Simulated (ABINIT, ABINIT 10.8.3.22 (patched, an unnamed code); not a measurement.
# A GW run on LiHF2 (C2/m) in ABINIT, with inputs changed

A base run on LiHF2 (C2/m), then changed inputs.

Calculated with ABINIT 10.8.3.22 (patched build); PBEsol and many-body steps on it, plane waves.

This is a report of a sequence of runs, with most program output left out.

## Step 1: The starting structure

Symmetry: C2/m, No. 12, monoclinic system. The conventional cell has a = 5.095 Å, b = 3.070 Å, c = 4.903 Å, α = 90.00°, β = 121.02°, γ = 90.00°. Nearest to Li lie 6 F at 2.00 to 2.04 Å. Nearest to H lie 2 F at 1.14 Å. Nearest to F lie 1 H at 1.14 Å and 3 Li at 2.00 to 2.04 Å. Farther neighbours and most contacts between anions are not listed.

The cell and positions are those that the Materials Project relaxed with its own functionals (PBE, PBE+U or r2SCAN), kept fixed.

## Step 2: Screening, 4×4×2 mesh, 30 bands, screening to 114.3 eV

This step: ABINIT 10.8.3.22 (patched build); RPA screening on PBEsol, plane waves, norm-conserving pseudopotentials.

The RPA dielectric matrix is built and inverted for each q.

run.abi reads:

```
acell 3*1.0 Angstrom
rprim 
  2.547496000000 -1.534899000000 0.000000000000
  2.547496000000 1.534899000000 0.000000000000
  -2.526944000000 -0.000000000000 4.201520000000
ntypat 3
znucl 3 1 9
natom 4
typat 1 2 3 3
xred 
  0.000000000000 0.000000000000 0.000000000000
  0.000000000000 0.000000000000 0.500000000000
  0.209803000000 0.209803000000 0.750702000000
  0.790197000000 0.790197000000 0.249298000000
pp_dirpath "pseudos"
pseudos "Li.upf, H.upf, F.upf"
ecut 36
ngkpt 4 4 2
nshiftk 1
shiftk 0 0 0
kptopt 1
chksymbreak 0
istwfk *1
occopt 1
irdwfk 1
optdriver 3
nband 30
ecuteps 4.2
inclvkb 2
awtr 1
symchi 1
indata_prefix "in"
outdata_prefix "out"
tmpdata_prefix "tmp"
```

Started as:

```
$ abinit run.abi > log
```

The job ended after 11 s (1 MPI rank of Arm Neoverse V2, shared host; peak memory 0.18 GiB).

This step gave:

| Quantity | Value |
| --- | --- |
| ε∞ with local fields, on this mesh, along the program's q direction | 2.053 |
| the same without local fields | 2.144 |
| plasma frequency | 27.48 eV |
| plane waves in the screening matrix | 89 |

Local fields lower ε∞ by 4 %. On a Γ-centred mesh this coarse the value itself is usually too large, while a short band sum pulls it down.

## Step 3: Base

The self-energy is evaluated for the states that the input lists, and the levels follow from it, in one-shot runs by the linearised quasiparticle equation.

This step: G0W0 on PBEsol, plane waves, norm-conserving pseudopotentials.

Changes to run.abi since step 2:

```diff
@@ -25,8 +25,17 @@
 irdwfk 1
-optdriver 3
+optdriver 4
 nband 30
+gwcalctyp 0
+ecutsigx 36
+symsigma 1
+nkptgw 2
+kptgw 
+  0.0000000000 0.0000000000 0.5000000000
+  0.0000000000 0.0000000000 0.0000000000
+bdgw 
+  8 11
+  8 11
 ecuteps 4.2
-inclvkb 2
-awtr 1
-symchi 1
+irdscr 1
+ppmodel 1
 indata_prefix "in"
```

Started as:

```
$ abinit run.abi > log
```

Run time: 3.2 s. Hardware: 1 MPI rank; peak memory 0.18 GiB.

This step gave:

- G0W0 gap on the points computed: 12.64 eV
- starting gap on the mesh: 8.408 eV
- k of the valence top: 0, 0, 0
- k of the conduction bottom: 0, 0, 0
- Z at the valence top: 0.836
- Z at the conduction bottom: 0.899
- least direct G0W0 gap on the computed points: 12.64 eV

The gap on the mesh goes from 8.41 eV to 12.64 eV, a correction of +4.23 eV.

## Step 4: Scissors in G

Changes to run.abi since step 3:

```diff
@@ -40,2 +40,3 @@
 ppmodel 1
+mbpt_sciss 0.5 eV
 indata_prefix "in"
```

Started as:

```
$ abinit run.abi > log
```

The job ended after 3.3 s (1 MPI rank; peak memory 0.18 GiB).

Numbers from this step:

- G0W0 gap on the points computed: 12.67 eV
- starting gap on the mesh: 8.408 eV
- k of the valence top: 0, 0, 0
- k of the conduction bottom: 0, 0, 0
- Z at the valence top: 0.836
- Z at the conduction bottom: 0.899
- least direct G0W0 gap on the computed points: 12.67 eV

## Step 5: Exchange cutoff of one hartree

Changes to run.abi since step 4:

```diff
@@ -28,3 +28,3 @@
 gwcalctyp 0
-ecutsigx 36
+ecutsigx 1
 symsigma 1
@@ -40,3 +40,2 @@
 ppmodel 1
-mbpt_sciss 0.5 eV
 indata_prefix "in"
```

Started as:

```
$ abinit run.abi > log
```

The job ended after 1.2 s (1 MPI rank; peak memory 0.06 GiB).

The run stopped with an error after 1.2 s.

The program's words: About to overwrite gbound array (FFT mesh too small) iloop, igb, mgb = 2 55 54 istwfk, mgfft, npw = 1 25 2270

The fault put into this input: exchange cutoff of one hartree.

## Step 6: Side by side

Times are wall times on 1 MPI rank of Arm Neoverse V2, shared host, good to a factor of about two. A run's time includes the screening step that it read.

```tsv
run	mesh	bands	screening cutoff (eV)	DFT gap (eV)	gap on the mesh (eV)	direct (eV)	ε∞ used	time
base	4×4×2	30	114.3	8.408	12.635	12.635	2.05	14 s
scissors in G	4×4×2	30	114.3	8.408	12.673	12.673	2.05	14 s
```

## Step 7: What came out

| Item | Value |
| --- | --- |
| base | 12.635 eV |
| scissors in G | 12.673 eV |
| known limits | not at the basis limit; coarse k mesh |

What this shows: Scissors in G: +0.038 eV against base (keys changed: mbpt_sciss). Bands and cutoff are finite, so the gap is not at the basis limit. The miss can reach some tenths of an eV and take either sign; the mesh is an error of its own. In the G0W0 runs levels were corrected at 2 k points alone, so a gap called «on the mesh» is the least over those, and an edge elsewhere would be missed. The 4×4×2 mesh is coarse for this cell, which bears on the long-range parts of exchange and screening.

[Paths, hosts, dates, memory and timing lines, banners, echoed tables and standing remarks are left out of the program output.]

[Logs are printed without paths, hosts, clocks, repeated set-up lines and the standing remarks that a program may print on its own settings, such as how far it seeks lower states.]

[Runs of the session that timed out or met a known fault of the program may be left out.]

[Hosts, paths, dates, database ids (printed as entryN), source tags and the programs' standing remarks are cut or masked in the printed files.]

[G0W0 gaps are taken among the corrected bands and points alone; a level outside them can change the order at an edge.]

[Where the unnamed code stands beside ABINIT at settings called matched, ABINIT's density can come from a denser mesh and the files from another edition; pairs whose starting gaps differed by over 0.03 eV were left out, so agreement reads better than it is.]
